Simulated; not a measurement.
# V_Al-Bi_N (−1) in a 54-atom cell of AlN (F-43m), part 2 of 2

One charge state (−1) of a complex in AlN (F-43m), run in a cell of 54 host atoms with 1 site emptied and Bi put on another atom's site.

Plane-wave PAW DFT, r2SCAN; relaxation and single points of a defect supercell at fixed charge in a uniform background.

So far: Starting point; Geometry, r2SCAN.

### Step 3. Single point

Level of this step: plane-wave PAW DFT, r2SCAN; single point of a charged defect supercell on the structure relaxed with r2SCAN; PAW set soft_1.

Defect states can disperse in a cell of this size, so the energy is taken again at a 2×2×2 shifted mesh, on the relaxed structure. This run also reports how far each state near the gap is spread, and the spin density at the nuclei.

The sampling is now a 2×2×2 shifted mesh.

Contents of qm1_M2.point/input.yaml:

```yaml
crystal:
  checkpoint: "../qm1_M2.relax.run"
  host: checkpoint
total_charge: -1
basis:
  ecutwfc: 500
  xc_grid: 2
hamiltonian:
  xc: r2scan
  pseudopotentials: { kind: paw, paw: { folder: soft_1 } }
kpoints:
  mp_grid: { grid: [2, 2, 2], shift: [0.5, 0.5, 0.5] }
magnetization:
  spin_polarized: true
  initial_magnetization: 2
  spin_locking: { lock_magnetization: hard }
scf:
  occupations: { method: fermi_dirac, width: 0.01 }
  max_iter: 80
output:
  forces: true
  eigenvalues: true
  charged_corrections:
    epsilon: 4.64
    static_epsilon: 8.51
    defect_position: [0.375, 0.541667, 0.708333]
  eigenstates: { localisation: true }
  populations: true
  efg: {}
  band_densities: [{ bands: [v1, v1] }, { bands: [c1, c1] }]
  write_density: true
  write_potential: true
  volumetric_format: npy
checkpoint:
  read: "../qm1_M2.relax.run"
  write: "../qm1_M2.point.run"
  compress: false
  write_wavefunctions: false
  write_every: 100000
```

Command:

```bash
> dft run input.yaml --threads 4 --pin off --max-ram 7536MiB --backend cpu --events-out ev --progress --plain --runs-dir out
```

Numbers of over 12 decimals in the logs are rounded to 6 here.

The program printed:

```text
[...]
crystal.checkpoint: the structure is that of <dir>, a `relax` run, at its step 10: its result, under r2scan at a charge of -1 e; 53 atoms read, 0 with a starting moment; crystal.structure_sha256 for this input is
Bi: output.efg is read without spin–orbit coupling, which moves field gradients at and beside such atoms by some per cent and up to a factor of two; PAW files take it under magnetization.noncollinear and magnetization.spin_orbit
[...]
Crystal: 53 atoms, lattice volume = 563.102 Å³
Basis set: ecut = 500 eV, 14331 PW (Γ), exchange–correlation on 144×144×144 points (8 copies of the dense FFT grid, shifted against one another)
Bands: 166, of which v1, the nominal top of the filled ones, is band 112 counted from 1 (111 counted from 0)
Symmetry: 1 space group operations
[...]
k-points: 4 of 8 (time reversal used)
[...]
Stability of the state it starts from, as read at its close in the collinear treatment: not read, because the mixer in use, unlike msr1, does not test its closes by its own steps (another_mixer); its run was given moments
Starting moments: Σ|m| = 2 μB on 53 of 53 sites; this step starts from the density that it was given
[...]
SCF iter  11: F=-36533.923015 eV  HF=-36533.923015 eV  |F-HF|=3.67e-9  |Δ(HF+E_count)|=   3.39e-8  Δρ=1.00e-6 (↑9.85e-7 ↓1.00e-6)  dr2=1.58e-8  dr2_τ=1.69e-10  dr2_m=1.63e-10  M=2.000 μB ∫|m|=2.228 μB  ethr=2.72e-11  ⟨swp⟩=7.0  Hψ=5960  notcnv=0
SCF 1 converged in 11 iterations: F = -36533.923015 eV  dr2 = 1.58e-8
[...]
this state was not tested for a lower state beside it, because the mixer in use, unlike msr1, does not test its closes by its own steps (another_mixer; see scf.mixing.algorithm and scf.lower_state_search)
SCF converged after 11 iterations
Magnetization: 2.0000 μB (113.0000 up, 111.0000 down)
Absolute magnetization: 2.2362 μB (∫|ρ↑−ρ↓|, with the PAW one-centre terms)
[...]
Per-site moments (μB) at R_I (Å): [(6.264072900401554e-5, 0.779240), (0.00037722, 0.780085), (-4.427371213035481e-5, 0.777645), [... 50 left out ...]
Free energy (F): -36533.923015 eV
[...]
Internal energy: -36533.923015 eV  (E = F + TS)
E sigma→0 (E₀):  -36533.923015 eV
Fermi energy:    10.152130 (↑ 10.628838, ↓ 10.152130) eV
[...]
--- Forces (eV/Å), atoms counted from 1 ---
  atom   1  Al     0.05574636     0.01865981     0.03305177
  atom   2  N     -0.04322240    -0.04632853    -0.03584928
  [... 14 atoms left out ...]
  atom  17  Al     0.03625975     0.06238937     0.08335505
  atom  18  N     -0.06390463     0.07739737     0.17741530
  [... 6 atoms left out ...]
  atom  25  Al    -0.12754030     0.13138256    -0.00276427
  [... 3 atoms left out ...]
  atom  29  Al     0.09255739    -0.03944759     0.09273294
  atom  30  Bi    -0.07990572    -0.35195947    -0.08346594
  atom  31  Al     0.10902756     0.14416809    -0.08962920
  [... 1 atom left out ...]
  atom  33  Al     0.08397063     0.06157537     0.03553192
  atom  34  N      0.17666334     0.07405475    -0.06241286
  atom  35  N     -0.21989626    -0.11729722    -0.22237393
  [... 10 atoms left out ...]
  atom  46  Al    -0.00068162     0.13026020    -0.12881550
  [... 7 atoms left out ...]
  max |Σ_I F_I| component: 1.44e-2 eV/Å
--- PAW observables at the nuclei: V_zz in 10²¹ V/m², potentials from the cell's mean, atoms counted from 1 ---
  [... 32 lines on atoms farther from the defect left out ...]
  atom  17  Al V_zz =    -1.113527   η = 0.4511   by run symmetry: allowed
            electrostatic potential = -1231.588546 V   contact ρ = 10108.268363 e/Å³   contact ρ_s (e/Å³): all electrons -0.056342, valence -0.054839
  atom  18  N  V_zz =    +1.662969   η = 0.1098   by run symmetry: allowed
[...]
atom  25  Al V_zz =    +3.015630   η = 0.1868   by run symmetry: allowed
[...]
atom  29  Al V_zz =    +2.512963   η = 0.2821   by run symmetry: allowed
[...]
atom  30  Bi V_zz =   -91.818664   η = 0.2743   by run symmetry: allowed
[...]
atom  31  Al V_zz =    -1.885699   η = 0.4109   by run symmetry: allowed
[...]
atom  33  Al V_zz =    -1.116123   η = 0.4511   by run symmetry: allowed
[...]
atom  34  N  V_zz =    +1.642457   η = 0.1114   by run symmetry: allowed
[...]
atom  35  N  V_zz =    -0.742901   η = 0.2147   by run symmetry: allowed
[...]
atom  46  Al V_zz =    +3.031179   η = 0.1839   by run symmetry: allowed
[...]
--- Charged-cell corrections in eV (Makov–Payne, q = -1.000 e, ε = 4.640 of the electrons, 8.510 with the ions) ---
[...]
E_corr1          = +0.542727  (monopole, q²α_M/2εL)
  F Makov-Payne    = n/a  (the rows are of the electrons' constant alone; dft place-levels tells what screens the charge)
[...]
--- Band table (eV; the first three rows and the last of 8) ---
[...]
[... further k-points left out ...]
--- Löwdin populations: 53 sites ---
  site symbol       q [e]    m [muB]
     0     Al      1.8955    -0.0000
     1      N      6.0559     0.0008
  [... 14 atoms left out ...]
    16     Al      1.9095    -0.0066
    17      N      6.0330     0.2597
  [... 6 atoms left out ...]
    24     Al      2.1549     0.2209
  [... 3 atoms left out ...]
    28     Al      2.1921     0.0943
    29     Bi     14.4431     0.4221
    30     Al      1.9069     0.0005
  [... 1 atom left out ...]
    32     Al      1.9094    -0.0065
    33      N      6.0336     0.2583
    34      N      6.0906     0.1266
  [... 10 atoms left out ...]
    45     Al      2.1541     0.2225
  [... 7 atoms left out ...]
  spilling = 0.008237 (of n_electrons = 224.000000)
--- Band densities, each state counted as filled ---
  window                                       electrons  max residual (eV)  cut levels
  bands: [v1, v1]                    1.000000 + 1.000000             2.0e-4           0
  bands: [c1, c1]                    1.000000 + 1.000000             2.0e-4           0
```

Elapsed: 2.1 min, on 4 threads of Arm Neoverse V1, shared host; peak memory 3 GiB.

Under r2SCAN at a 2×2×2 shifted mesh the largest force component on this structure is 0.35 eV/Å, so it isn't at rest in these settings.

States next to the filling edge at the first k-point, on the run's own zero (eigenstates.tsv). The participation number counts the atoms that a state is spread over, of 53; bands count from 0.

| spin | band | energy (eV) | occupation | participation | largest share on | share |
| --- | --- | --- | --- | --- | --- | --- |
| down | 105 | 6.753 | 1.00 | 27.9 | N53 | 0.06 |
| down | 106 | 6.864 | 1.00 | 28.5 | N35 | 0.06 |
| down | 107 | 6.890 | 1.00 | 20.1 | N35 | 0.13 |
| down | 108 | 7.326 | 1.00 | 6.7 | N35 | 0.34 |
| down | 109 | 7.419 | 1.00 | 7.5 | N34 | 0.23 |
| down | 110 | 9.920 | 1.00 | 8.9 | Bi30 | 0.23 |
| down | 111 | 10.897 | 0.00 | 9.0 | Bi30 | 0.25 |
| down | 112 | 10.901 | 0.00 | 10.4 | Bi30 | 0.19 |
| down | 113 | 12.054 | 0.00 | 43.7 | Al46 | 0.04 |
| down | 114 | 12.204 | 0.00 | 45.1 | Al9 | 0.04 |
| down | 115 | 12.226 | 0.00 | 46.9 | Al29 | 0.04 |
| up | 107 | 6.829 | 1.00 | 29.1 | N43 | 0.05 |
| up | 108 | 7.104 | 1.00 | 11.0 | N18 | 0.17 |
| up | 109 | 7.112 | 1.00 | 7.3 | N35 | 0.32 |
| up | 110 | 9.548 | 1.00 | 9.2 | Bi30 | 0.23 |
| up | 111 | 9.767 | 1.00 | 9.0 | Bi30 | 0.24 |
| up | 112 | 9.861 | 1.00 | 10.4 | Bi30 | 0.18 |
| up | 113 | 11.990 | 0.00 | 42.6 | Al46 | 0.05 |
| up | 114 | 12.083 | 0.00 | 43.5 | Al25 | 0.05 |
| up | 115 | 12.162 | 0.00 | 45.3 | Al29 | 0.05 |
| up | 116 | 12.593 | 0.00 | 49.5 | Bi30 | 0.03 |
| up | 117 | 12.791 | 0.00 | 39.5 | Al46 | 0.06 |

Under r2SCAN at the first k-point of a 2×2×2 shifted mesh, the highest filled state is spin down, spread over 9 of 53 atoms, and the lowest empty one, 0.98 eV above it, is spin down, spread over 9 of 53 atoms.

Valence electrons by atom (Löwdin), nearest atoms first, with the excess over far atoms of the same element, which can also hold differences between inequivalent host sites (the log counts sites from 0):

| atom | distance from the centre (Å) | electrons | excess |
| --- | --- | --- | --- |
| Bi30 | 0.24 | 14.443 | - |
| Al25 | 2.49 | 2.155 | 0.258 |
| Al46 | 2.49 | 2.154 | 0.257 |
| Al29 | 2.51 | 2.192 | 0.295 |
| N18 | 2.59 | 6.033 | -0.025 |
| N34 | 2.59 | 6.034 | -0.024 |
| N35 | 2.67 | 6.091 | 0.033 |
| Al17 | 3.23 | 1.909 | 0.013 |

The largest moments in the atoms' spheres: N18 0.19, N34 0.19, Bi30 0.17, N35 0.09, N45 0.05, N8 0.05 μB.

Isotropic hyperfine couplings from the contact spin densities (Fermi contact term with core polarisation, no dipolar part), the largest:

| atom | isotope | distance from the centre (Å) | contact spin density (e/Å³) | A (MHz) |
| --- | --- | --- | --- | --- |
| Bi30 | 209Bi | 0.24 | 111 | 6021.0 |
| Al46 | 27Al | 2.49 | 1.16 | 100.2 |
| Al25 | 27Al | 2.49 | 1.15 | 99.3 |
| N18 | 14N | 2.59 | 0.953 | 22.8 |
| N34 | 14N | 2.59 | 0.948 | 22.7 |
| Al29 | 27Al | 2.51 | 0.260 | 22.4 |
| Al9 | 27Al | 4.99 | 0.172 | 14.8 |
| N35 | 14N | 2.67 | 0.406 | 9.7 |
| N45 | 14N | 3.29 | 0.395 | 9.5 |
| N8 | 14N | 3.28 | 0.394 | 9.4 |

Spin density in the bc plane at fractional x = 0.375, through the centre, with atoms of Al and N and Bi within 0.45 Å of it.

Values in units of 1e-2 e/Å³, 13 rows by 16 columns, each cell a mean:
```
 0.0 -0.1 -0.1  0.4  2.5  3.6  3.1  1.3  0.3  0.0 -0.1  0.0  0.1  0.0  0.0  0.0
 0.0  0.1 -0.1  0.9  4.2  8.1  7.8  4.4  2.2  0.7  0.1  0.3  0.6  0.6  0.2  0.1
 0.9  1.2  1.5  0.3  3.2  5.9  4.2  0.8  1.4  1.9  0.4  3.2  4.8  1.7  0.8  0.4
 0.7  0.8  2.0  0.5  1.3  4.2  2.6 -1.0  3.8  1.2  2.5  0.8  4.2  1.3  0.2  0.3
 0.1  0.1  0.1  0.2  0.1  1.0  1.5  0.0  1.2  1.9  5.7  3.2  0.0  0.3  0.0  0.0
 0.0  0.0  0.0  0.0  0.0  0.1  0.1 -0.1  0.6  2.0  2.3  0.7 -0.3 -0.1  0.0  0.0
 0.0  0.0  0.0  0.0  0.0  0.1  0.4  0.2 -0.1 -0.3 -0.1  4.6  5.2  0.6  0.0  0.0
 0.0  0.0  0.0  0.0  0.0  0.0  0.3  0.2  0.0 -0.1  0.1  4.9  9.9  1.5 -0.2  0.0
 0.0  0.0  0.0  0.0  0.0  0.0  0.4  0.4  0.0  0.0 -0.1 -0.1  1.5  3.0  1.0  0.1
 0.2  0.0  0.0  0.0  0.0  0.1  0.3  0.2  0.1  0.0  0.0  0.1  0.5  1.5  1.4  0.6
 1.1  0.6  0.0  0.0  0.0  0.0  0.4  0.3  0.1  0.0  0.0  0.3  0.2  0.1  0.2  0.3
 0.6  1.3  1.6  0.4  0.1  0.3  1.2  1.0  0.1  0.0  0.0  0.1  0.5  0.1  0.0  0.0
 0.0  0.7  2.0  0.5  0.1  0.1  0.4  1.0  0.2  0.0  0.0  0.2  0.3  0.1  0.0  0.0
```
Columns run along b (9.3 Å), rows up along c (9.3 Å). Atoms in or near the plane, at fractional coordinates: Al at (0.00, 0.00), N at (0.08, 0.08), Al at (0.99, 0.33), N at (0.08, 0.42), Al at (0.00, 0.67), N at (0.09, 0.75), Al at (0.33, 0.02), N at (0.41, 0.09), Al at (0.33, 0.33), N at (0.41, 0.41), Al at (0.33, 0.66), Bi at (0.57, 0.69), Al at (0.67, 0.00), N at (0.75, 0.09) and more.

Valence density in the bc plane at fractional x = 0.375, through the centre, with atoms of Al and N and Bi within 0.45 Å of it. It is the smooth field of the valence electrons, not physical close to the nuclei.

Values in e/Å³, 13 rows by 16 columns, each cell a mean:
```
0.1 0.2 0.2 0.2 0.2 0.1 0.2 0.2 0.2 0.2 0.1 0.2 0.3 0.2 0.2 0.1
0.6 0.6 0.2 0.1 0.1 0.2 0.3 0.3 0.2 0.1 0.3 0.7 0.7 0.3 0.1 0.2
1.1 2.4 1.3 0.3 0.1 0.2 0.3 0.8 1.5 0.8 0.3 1.0 2.3 1.3 0.3 0.3
0.5 1.8 2.0 0.7 0.2 0.2 0.3 1.3 5.0 5.4 1.5 0.4 1.1 1.3 0.6 0.2
0.1 0.3 0.5 0.4 0.2 0.1 0.3 0.5 2.5 5.3 2.9 0.4 0.2 0.3 0.3 0.1
0.4 0.3 0.2 0.1 0.2 0.3 0.3 0.3 0.3 0.7 0.8 0.4 0.1 0.1 0.1 0.2
1.2 1.7 0.7 0.2 0.2 0.8 1.5 0.8 0.2 0.2 0.3 0.7 0.7 0.2 0.1 0.3
0.9 2.5 1.9 0.5 0.2 0.7 2.2 2.3 0.7 0.2 0.3 1.2 2.2 1.2 0.3 0.2
0.2 0.6 0.8 0.5 0.1 0.2 0.6 0.9 0.6 0.2 0.1 0.4 1.1 1.1 0.5 0.1
0.2 0.2 0.2 0.1 0.2 0.2 0.3 0.2 0.2 0.2 0.2 0.2 0.2 0.2 0.2 0.2
0.9 1.1 0.4 0.1 0.2 0.7 1.3 0.6 0.2 0.1 0.4 1.1 0.9 0.2 0.1 0.3
1.1 2.7 1.8 0.4 0.2 0.7 2.3 2.3 0.7 0.2 0.4 1.7 2.7 1.1 0.3 0.2
0.4 1.2 1.4 0.6 0.2 0.2 0.8 1.3 0.8 0.3 0.1 0.6 1.3 1.1 0.4 0.1
```
Columns run along b (9.3 Å), rows up along c (9.3 Å). Atoms in or near the plane, at fractional coordinates: Al at (0.00, 0.00), N at (0.08, 0.08), Al at (0.99, 0.33), N at (0.08, 0.42), Al at (0.00, 0.67), N at (0.09, 0.75), Al at (0.33, 0.02), N at (0.41, 0.09), Al at (0.33, 0.33), N at (0.41, 0.41), Al at (0.33, 0.66), Bi at (0.57, 0.69), Al at (0.67, 0.00), N at (0.75, 0.09) and more.

Electrostatic potential energy in the bc plane at fractional x = 0.375, through the centre, with atoms of Al and N and Bi within 0.45 Å of it. With pseudopotentials it is smooth inside the atoms' cores, unlike the true potential.

Values in eV, 13 rows by 16 columns, each cell a mean:
```
  1  -2   9   8  -2  -2  -5   7   9   0   2  -1   2  10   3  -1
  0   1   9  11   9   5   3   6   9   9   5  -1   2  11  11   6
 -1 -23  -4   9   9  10   7  -7 -17  -6   8   2 -21  -3   7   7
 -2 -14 -16   0  -4   0   5 -15 -33 -32 -15   8   0  -4  -3  -1
  3  -1   7   3  -3   1  -2   1 -23 -33 -29   0  11  11   1   3
 -3   0   8   9   2  -3  -3   7   6  -6  -8   4  11  11  10   2
 -2 -12   5   9   8   4  -9   3  10   8   9   6   6  11   9   9
 -3 -25 -15   1  -3  -1 -20 -22   2  -3  -1  -4 -21  -3  -1  -2
  1   0   4   0   1   5  -2   1   4  -3   7  -2  -2   0  -2   5
 -3  -2   9   8  -1  -2  -4   7  10   3  -2  -4   3  10   7  -2
  1  -2   8   9   9   4  -5   5  10  10   7  -3   2  10  10   9
 -2 -28 -12   2  -1   0 -22 -21   4   2   3 -12 -28  -2   3   2
 -2  -5  -6  -1  -1   1  -3  -4   2  -4   2  -2  -6  -1  -4   1
```
Columns run along b (9.3 Å; values clipped at the 3rd and 97th percentile), rows up along c (9.3 Å). Atoms in or near the plane, at fractional coordinates: Al at (0.00, 0.00), N at (0.08, 0.08), Al at (0.99, 0.33), N at (0.08, 0.42), Al at (0.00, 0.67), N at (0.09, 0.75), Al at (0.33, 0.02), N at (0.41, 0.09), Al at (0.33, 0.33), N at (0.41, 0.41), Al at (0.33, 0.66), Bi at (0.57, 0.69), Al at (0.67, 0.00), N at (0.75, 0.09) and more.

From the caveats of place-levels on the r2SCAN run of this state at a 2×2×2 shifted mesh, each cut to its opening words:

- charge −1 (2 μB): it parts from the run at its places by a charge that spreads by about 1.4 Å along one vector (1.3 Å or more is wide), by its potential at epsilon 4.64, taken [...]
- charge −1 (2 μB): its alignment with the host at atomic sites is doubtful: the mean over the far sites moves by +0.0710 eV from their farther parts to their nearer, more than [...]
- charge −1 (2 μB): its sublattices stand up to 0.0064 Å off the host's, which by the two runs' forces adds about +0.02 eV to its energy against the host's, and moves the band [...]
- charge −1 (2 μB): its displacements don't fall off away from the defect: farther atoms stand 0.021 Å off the host's places
- charge −1 (2 μB): flagged: stability check not made

### Step 4. What came out

```json
{"charge": "−1", "total moment": "2.00 μB, locked in the input", "energy gained in the first finished relaxation of this state as set up": "17.49 eV, from the randomly displaced start", "largest displacement from the ideal sites": "1.18 Å", "atoms nearest to the centre": "Bi 0.24, Al 2.49, Al 2.49, Al 2.51, N 2.59, N 2.59 Å", "correction by place-levels, image charge and alignment (r2SCAN)": "-0.10 eV", "highest filled state at the first k-point": "spin down, spread over 9 of 53 atoms", "lowest empty state at the first k-point": "0.98 eV above it, spin down, spread over 9 of 53 atoms"}
```

**Reading.** At charge −1 the cell relaxes by 17.49 eV from its start (a figure that depends in part on that start) in its first finished relaxation; after the last one (r2SCAN) atoms stand up to 1.18 Å from the ideal sites; at the first k-point the highest filled state is spread over 9 of 53 atoms and the lowest empty one lies 0.98 eV above it. place-levels (r2SCAN) holds charge −1 at 2 μB (lowest) and 0 μB (0.07 eV over the lowest), and puts (0/−1) at 3.26 eV and (−1/−2) at 4.02 eV above the valence top, with a gap of 3.92 eV. The energy fell by 17.494 eV from the randomly displaced start; against the sites as typed, Bi30 ends farthest off, by 1.18 Å, once the mean shift is taken out. Against a neutral run at the same places, place-levels reads the difference in charge as wide (1.41 Å where it is widest against the cell, wide from 1.31 Å); the carrier so read can be that of either run. Keep in mind: r2SCAN makes the gap too small and tends to spread out bound carriers; spin–orbit coupling, which can matter with heavy atoms, is left out; force components of up to 0.35 eV/Å remain in a run at the final settings.

[Logs are printed without paths, hosts, clocks, repeated set-up lines and the standing remarks that a program may print on its own settings, such as how far it seeks lower states.]

[Hosts, paths, dates, database ids (printed as entryN), source tags and the programs' standing remarks are cut or masked in the printed files.]

[A defect's name tells the site on which it was built; relaxed atoms can leave that site.]

[For some hosts the program warned that the k-mesh of the response run may be too coarse for force constants and the static dielectric constant; such warnings are not shown here.]
